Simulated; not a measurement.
# Cost against accuracy in the optics of GaAs

How far do the settings move the optical read-outs of GaAs?

Program: an electronic-structure code. Level of theory: DFT, PBE, plane-wave PAW, default files, scalar-relativistic, independent-particle optical response without local fields. Results are calculated unless marked as measured.

In doubt: masses and optical values from hybrid runs of this build are listed as unsure, which bears on optical spectra.

### Step 1. Starting point

The structure is cubic, space group F-43m (No. 216). Conventional cell: a = 5.654 Å, b = 5.654 Å, c = 5.654 Å, α = 90.00°, β = 90.00°, γ = 90.00°. As has 4 Ga at 2.45 Å nearest. Ga has 4 As at 2.45 Å nearest. Farther neighbours are not listed.

Structure file:

```cif
data_structure
_symmetry_space_group_name_H-M 'F-43m'
_symmetry_Int_Tables_number 216
_cell_length_a 5.6537
_cell_length_b 5.6537
_cell_length_c 5.6537
_cell_angle_alpha 90.000
_cell_angle_beta 90.000
_cell_angle_gamma 90.000
_cell_volume 180.72
loop_
_atom_site_label
_atom_site_type_symbol
_atom_site_symmetry_multiplicity
_atom_site_Wyckoff_symbol
_atom_site_fract_x
_atom_site_fract_y
_atom_site_fract_z
_atom_site_occupancy
As1 As 4 c 0.25000 0.25000 0.25000 1
Ga1 Ga 4 a 0.00000 0.00000 0.00000 1
```

### Step 2. Spectrum

With the density converged, the vertical transitions are summed over the zone.

input.yaml

```yaml
crystal:
  lattice:
    - [0.0, 2.82685, 2.82685]
    - [2.82685, 0.0, 2.82685]
    - [2.82685, 2.82685, 0.0]
  atoms:
    - { symbol: As, position: [0.75, 0.75, 0.75] }
    - { symbol: Ga, position: [0.0, 0.0, 0.0] }
kpoints:
  mp_grid: { grid: [7, 7, 7] }
scf:
  occupations: { method: fixed }
hamiltonian:
  xc: pbe
  pseudopotentials: { kind: paw }
output:
  optics:
    e_range: [0, 20]
    de: 0.05
    sigma: 0.1
    nscf_kmesh: { grid: [8, 8, 8] }
    bands: { spectra_wanted_up_to: 20 }
```

Launch:

```sh
dft run input.yaml --threads 4 --pin off --max-ram 8192MiB --backend cpu --events-out ev --progress --plain --runs-dir out
```

Numbers of over 12 decimals in the logs are rounded to 6 here.

Output:

```text
[...]
Crystal: 2 atoms, lattice volume = 45.179 Å³
Basis set: ecut = 420 eV, 893 PW (Γ)
Bands: 18, of which v1, the nominal top of the filled ones, is band 14 counted from 1 (13 counted from 0)
[...]
Space group: F-43m (ITA 216), of the structure as read, at distance tolerance 3.6e-5 Å
k-points: 20 of 343 (time reversal used)
[...]
preconditioner: auto → none  [insulator: Δε(μ)=0.507 eV  Ē_g=15.484 eV  n_scr=14 (ndim 8)  ℏωp=23.4 eV  f_vac=0.086  ε∞_Penn≈3.3]
[...]
SCF 1 converged in 8 iterations: F = -8639.828238 eV  dr2 = 8.40e-12
[...]
SCF converged after 8 iterations
Free energy (F): -8639.828238 eV
[...]
Fermi energy:    8.186365 eV
[...]
(head of the table of spectra)
# eps_inf(xx yy zz) = 14.189217 14.189217 14.189217
# eps_inf_bands = all
# eps_inf_summed_bands(xx yy zz) = 14.132430 14.132430 14.132430
# eps_inf_completed(xx yy zz) = 14.189217 14.189217 14.189217
# k_sum = mesh_cells
# eps2_relative_error = 0.0048
# eps_inf_relative_error = 0.0037
# f_sum_n_eff(xx yy zz) = 10.373268 10.373268 10.373268 of n_electrons = 28.000000
# f_sum_n_eff_momentum_only(xx yy zz) = 8.967731 8.967731 8.967731
# n_bands = 38
# n_bands_set_by = photon_energy
# valid_up_to_ev = 31.212640
# evaluated_top_ev = 75.250000
# all_electron_strengths = true
# band_completion = completed
# lanczos_steps = 7
# wanted_up_to_ev = 20.000000
# change_inside_cells = 0.0002 (estimated)
```

Wall time 5.6 s (4 threads of Intel Xeon Platinum 8488C (Sapphire Rapids), shared host); peak memory 0.7 GiB.

Numbers from this step:

```
electronic dielectric constant ε∞, mean over x, y and z (by symmetry where fewer were run)                                                          : 14.19
absorption onset, first axis (α over 10⁴ cm⁻¹, or the direct gap if that lies higher)                                                               : 0.6994 eV
main peak of Im epsilon, first axis                                                                                                                 : 4.241 eV
centre of weight of the strongest loss peak in the window                                                                                           : 15.76 eV
photocurrent from vertical transitions in a film 500 nm thick on a perfect mirror (two passes), AM1.5G, no front reflection, all carriers collected : 58.74 mA/cm²
least direct gap on the mesh                                                                                                                        : 0.5148 eV
bands summed                                                                                                                                        : 38
spectra valid up to                                                                                                                                 : 31.21 eV
program's estimate of the k-sum error in Im epsilon                                                                                                 : 0.48 %
electrons in the f-sum                                                                                                                              : 10.37
```

The Im ε, any direction has structure finer than the step of the table below, so its rows give means over 0.5 eV, whole bins alone (the curve runs from 0 to 20 eV). Peaks (eV: height): 2.25: 17.1, 4.25: 38.5.

Table of Im ε, any direction by photon energy; means over each step:

photon energy (eV), Im ε, any direction and a bar:
```
      0.5        0.5 
      1.0        1.6 ##
      1.5        2.4 ###
      2.0        8.1 ##########
      2.5       14.8 ##################
      3.0       11.3 #############
      3.5       11.8 ##############
      4.0       25.0 ##############################
      4.5       22.1 ##########################
      5.0       11.7 ##############
      5.5       10.1 ############
      6.0        8.3 ##########
      6.5        5.4 ######
      7.0        3.9 ####
      7.5        2.9 ###
      8.0        2.4 ###
      8.5        2.3 ###
      9.0        1.9 ##
      9.5        1.5 ##
     10.0        1.2 #
     10.5        1.0 #
     11.0        0.9 #
     11.5        0.7 #
     12.0        0.6 
     12.5        0.5 
     13.0        0.4 
     13.5        0.4 
     14.0        0.4 
     14.5        0.3 
     15.0        0.3 
     15.5        0.3 
     16.0        0.2 
     16.5        0.2 
     17.0        0.3 
     17.5        0.2 
     18.0        0.2 
     18.5        0.2 
     19.0        0.3 
     19.5        0.2
```

### Step 3. Base functional on a coarse mesh, 7×7×7

To tell the functional's effect from that of the sum over k, the base functional is repeated as a sum at the points of a coarse mesh.

input.yaml, the sections that differ from step 2:

```yaml
kpoints:
  mp_grid: { grid: [5, 5, 5] }
scf:
  occupations: { method: fixed }
  n_extra_bands: 12
output:
  optics:
    e_range: [0, 12]
    de: 0.05
    sigma: 0.2
    nscf_kmesh: { grid: [7, 7, 7] }
    kdotp_interpolation: "off"
    bands: scf
# crystal, hamiltonian: as in step 2
```

Output:

```text
[...]
Crystal: 2 atoms, lattice volume = 45.179 Å³
Basis set: ecut = 420 eV, 893 PW (Γ)
Bands: 26, of which v1, the nominal top of the filled ones, is band 14 counted from 1 (13 counted from 0)
[...]
k-points: 10 of 125 (time reversal used)
[...]
SCF 1 converged in 8 iterations: F = -8639.775801 eV  dr2 = 8.36e-12
[...]
SCF converged after 8 iterations
Free energy (F): -8639.775801 eV
[...]
Fermi energy:    8.202915 eV
[...]
(head of the table of spectra)
# eps_inf(xx yy zz) = 41.036777 41.036777 41.036777
# eps_inf_bands = summed_by_request
# eps_inf_summed_bands(xx yy zz) = 41.036777 41.036777 41.036777
# k_sum = mesh_points (output.optics.kdotp_interpolation: off)
# eps_inf_relative_error = 0.8971
# f_sum_n_eff(xx yy zz) = 9.581953 9.581953 9.581953 of n_electrons = 28.000000
# f_sum_n_eff_momentum_only(xx yy zz) = 8.974894 8.974894 8.974894
# n_bands = 26
# valid_up_to_ev = 18.111341
# evaluated_top_ev = 61.800000
# all_electron_strengths = true
```

Run time: 1.4 s. Hardware: 4 threads; peak memory 0.37 GiB; 3.9 s of CPU time.

Read-outs, printed or worked out from the files:

```
electronic dielectric constant ε∞, mean over x, y and z (by symmetry where fewer were run) : 41.04
least direct gap on the mesh                                                               : 0.5107 eV
bands summed                                                                               : 26
spectra valid up to                                                                        : 18.11 eV
electrons in the f-sum                                                                     : 9.582
```

The sum runs over mesh points 0.27 Å⁻¹ apart with no interpolation, so peaks are partly noise of the mesh and static values carry its error.

The runs together. Table of Im ε by photon energy; read off at these points:

```tsv
photon energy (eV)	base run	base functional on a coarse mesh, 7×7×7
0.0	0	0
0.5	0.293	51.1
1.0	1.60	0.129
2.0	5.82	37.1
2.2	16.5	33.7
3.0	11.2	4.63
4.0	22.3	29.2
4.2	37.0	33.1
5.0	12.0	6.94
5.7	12.3	10.8
6.0	7.88	13.6
7.0	3.85	4.60
8.0	2.34	2.07
9.0	1.89	1.85
10.0	1.19	1.25
11.0	0.871	0.678
12.0	0.554	0.913
13.0	0.448	-
14.0	0.356	-
15.0	0.261	-
16.0	0.244	-
17.0	0.255	-
18.0	0.204	-
19.0	0.270	-
20.0	0.205	-
```

ε∞ goes from 14.2 to 41.0 and the least direct gap goes from 0.515 to 0.511 eV, in 25 % of the base run's time. The lines are 0.2 eV wide here and 0.1 eV there, which moves peaks by itself. This run lacks the estimate for the higher bands; the summed bands alone gave 14.1 in the other.

### Step 4. Hybrid HSE06

A hybrid functional mixes in exact exchange, which opens the gap towards quasiparticle values at a higher cost.

This step: DFT, HSE06, plane-wave PAW, default files, scalar-relativistic, independent-particle optical response without local fields.

input.yaml: that of step 3 with these lines changed.

```diff
@@ -14,3 +14,3 @@
 hamiltonian:
-  xc: pbe
+  xc: hse06
   pseudopotentials: { kind: paw }
@@ -22,3 +22,2 @@
     nscf_kmesh: { grid: [7, 7, 7] }
-    kdotp_interpolation: "off"
     bands: scf
```

Output:

```text
[...]
Crystal: 2 atoms, lattice volume = 45.179 Å³
Basis set: ecut = 420 eV, 893 PW (Γ)
Bands: 26, of which v1, the nominal top of the filled ones, is band 14 counted from 1 (13 counted from 0)
[...]
k-points: 10 of 125 (time reversal used)
[...]
SCF 4 converged in 4 iterations: F = -8641.552538 eV  dr2 = 4.08e-13
[...]
Free energy (F): -8641.552538 eV
[...]
Fermi energy:    7.782182 eV
[...]
(head of the table of spectra)
# eps_inf(xx yy zz) = 11.841279 11.841279 11.841279
# eps_inf_bands = summed_by_request
# eps_inf_summed_bands(xx yy zz) = 11.841279 11.841279 11.841279
# k_sum = mesh_points (a hybrid's exchange is known at the k-points alone)
# f_sum_n_eff(xx yy zz) = 10.420274 10.420274 10.420274 of n_electrons = 28.000000
# f_sum_n_eff_momentum_only(xx yy zz) = 7.643331 7.643331 7.643331
# n_bands = 26
# valid_up_to_ev = 10.695197
# evaluated_top_ev = 66.900000
# all_electron_strengths = true
```

Wall time 3.7 min (4 threads); peak memory 1.1 GiB.

Read-outs, printed or worked out from the files:

| Property | Result |
| --- | --- |
| electronic dielectric constant ε∞, mean over x, y and z (by symmetry where fewer were run) | 11.84 |
| least direct gap on the mesh | 1.437 eV |
| spectra valid up to | 10.70 eV |
| electrons in the f-sum | 10.42 |

The sum runs over mesh points 0.27 Å⁻¹ apart with no interpolation, so peaks are partly noise of the mesh and static values carry its error.

The runs together. Im ε against photon energy; read off at these points:

```tsv
photon energy (eV)	yardstick	hybrid HSE06
0.00	0	0
0.50	51.1	0
1.00	0.129	0.0694
1.50	0.222	7.39
2.00	37.1	0.00293
2.10	41.4	2.7e-4
2.50	2.22	1.85
2.80	8.93	20.1
3.00	4.63	26.0
3.50	17.2	2.24
4.00	29.2	5.08
4.15	33.2	12.4
4.50	10.9	20.7
5.00	6.94	29.3
5.50	10.1	6.17
6.00	13.6	5.40
6.50	5.29	11.1
7.00	4.60	12.0
7.50	1.94	4.96
8.00	2.07	4.69
8.50	1.33	1.78
9.00	1.85	2.59
9.50	3.01	1.05
10.00	1.25	1.23
10.50	1.17	3.14
11.00	0.678	-
11.50	0.358	-
12.00	0.913	-
```

Against “base functional on a coarse mesh, 7×7×7”: ε∞ goes from 41.0 to 11.8 and the least direct gap goes from 0.511 to 1.44 eV, at 158 times that run's time.

### Step 5. Functional LDA

Another local or semilocal functional on the same cell shows how much of the result is the choice of functional.

This step: DFT, LDA, plane-wave PAW, default files, scalar-relativistic, independent-particle optical response without local fields.

input.yaml

```yaml
crystal:
  lattice:
    - [0.0, 2.82685, 2.82685]
    - [2.82685, 0.0, 2.82685]
    - [2.82685, 2.82685, 0.0]
  atoms:
    - { symbol: As, position: [0.75, 0.75, 0.75] }
    - { symbol: Ga, position: [0.0, 0.0, 0.0] }
kpoints:
  mp_grid: { grid: [7, 7, 7] }
scf:
  occupations: { method: fixed }
hamiltonian:
  xc: lda
  pseudopotentials: { kind: paw }
output:
  optics:
    e_range: [0, 20]
    de: 0.05
    sigma: 0.1
    nscf_kmesh: { grid: [8, 8, 8] }
    bands: { spectra_wanted_up_to: 20 }
```

Output:

```text
[...]
Crystal: 2 atoms, lattice volume = 45.179 Å³
Basis set: ecut = 420 eV, 893 PW (Γ)
Bands: 18, of which v1, the nominal top of the filled ones, is band 14 counted from 1 (13 counted from 0)
[...]
k-points: 20 of 343 (time reversal used)
[...]
SCF 1 converged in 9 iterations: F = -8481.278318 eV  dr2 = 5.31e-14
[...]
SCF converged after 9 iterations
Free energy (F): -8481.278318 eV
[...]
Fermi energy:    7.874241 eV
[...]
(head of the table of spectra)
# eps_inf(xx yy zz) = 15.878472 15.878472 15.878472
# eps_inf_bands = all
# eps_inf_summed_bands(xx yy zz) = 15.821237 15.821237 15.821237
# eps_inf_completed(xx yy zz) = 15.878472 15.878472 15.878472
# k_sum = mesh_cells
# eps2_relative_error = 0.0041
# eps_inf_relative_error = 0.0037
# f_sum_n_eff(xx yy zz) = 10.367078 10.367078 10.367078 of n_electrons = 28.000000
# f_sum_n_eff_momentum_only(xx yy zz) = 8.995459 8.995459 8.995459
# n_bands = 38
# n_bands_set_by = photon_energy
# valid_up_to_ev = 31.041196
# evaluated_top_ev = 75.300000
# all_electron_strengths = true
# band_completion = completed
# lanczos_steps = 7
# wanted_up_to_ev = 20.000000
# change_inside_cells = 0.0002 (estimated)
```

Run time: 10 s. Hardware: 4 threads; peak memory 0.69 GiB.

Numbers from this step:

- electronic dielectric constant ε∞, mean over x, y and z (by symmetry where fewer were run): 15.88
- absorption onset, first axis (α over 10⁴ cm⁻¹, or the direct gap if that lies higher): 0.5185 eV
- main peak of Im epsilon, first axis: 4.138 eV
- centre of weight of the strongest loss peak in the window: 15.68 eV
- photocurrent from vertical transitions in a film 500 nm thick on a perfect mirror (two passes), AM1.5G, no front reflection, all carriers collected: 63.15 mA/cm²
- least direct gap on the mesh: 0.2822 eV
- bands summed: 38
- spectra valid up to: 31.04 eV
- program's estimate of the k-sum error in Im epsilon: 0.41 %
- electrons in the f-sum: 10.37

The Im ε has structure finer than the step of the table below, so its rows give means over 0.5 eV, whole bins alone (the curve runs from 0 to 20 eV). Peaks (eV: height): base run 2.25: 17.1, 4.25: 38.5; functional LDA 2.10: 18.5, 4.15: 39.5.

The runs together. Table of Im ε by photon energy; means over each step:

```tsv
photon energy (eV)	base run	functional LDA
0.5	0.451	1.33
1.0	1.59	2.07
1.5	2.37	3.13
2.0	8.12	13.0
2.5	14.8	14.2
3.0	11.3	11.1
3.5	11.8	13.5
4.0	25.0	29.2
4.5	22.1	18.0
5.0	11.7	11.0
5.5	10.1	10.2
6.0	8.31	7.62
6.5	5.44	5.18
7.0	3.88	3.69
7.5	2.91	2.80
8.0	2.35	2.28
8.5	2.32	2.27
9.0	1.92	1.83
9.5	1.47	1.42
10.0	1.21	1.14
10.5	1.04	1.02
11.0	0.872	0.835
11.5	0.678	0.648
12.0	0.554	0.543
12.5	0.480	0.465
13.0	0.445	0.449
13.5	0.409	0.404
14.0	0.356	0.351
14.5	0.301	0.296
15.0	0.267	0.266
15.5	0.264	0.262
16.0	0.241	0.238
16.5	0.235	0.228
17.0	0.257	0.257
17.5	0.231	0.234
18.0	0.199	0.199
18.5	0.185	0.181
19.0	0.251	0.242
19.5	0.215	0.218
```

ε∞ goes from 14.2 to 15.9, the least direct gap goes from 0.515 to 0.282 eV, the onset goes from 0.699 to 0.518 eV and the main peak goes from 4.24 to 4.14 eV, at 1.8 times the base run's time.

[end of part 1 of 2]

[Logs are printed without paths, hosts, clocks, repeated set-up lines and the standing remarks that a program may print on its own settings, such as how far it seeks lower states.]

[Hosts, paths, dates, database ids (printed as entryN), source tags and the programs' standing remarks are cut or masked in the printed files.]
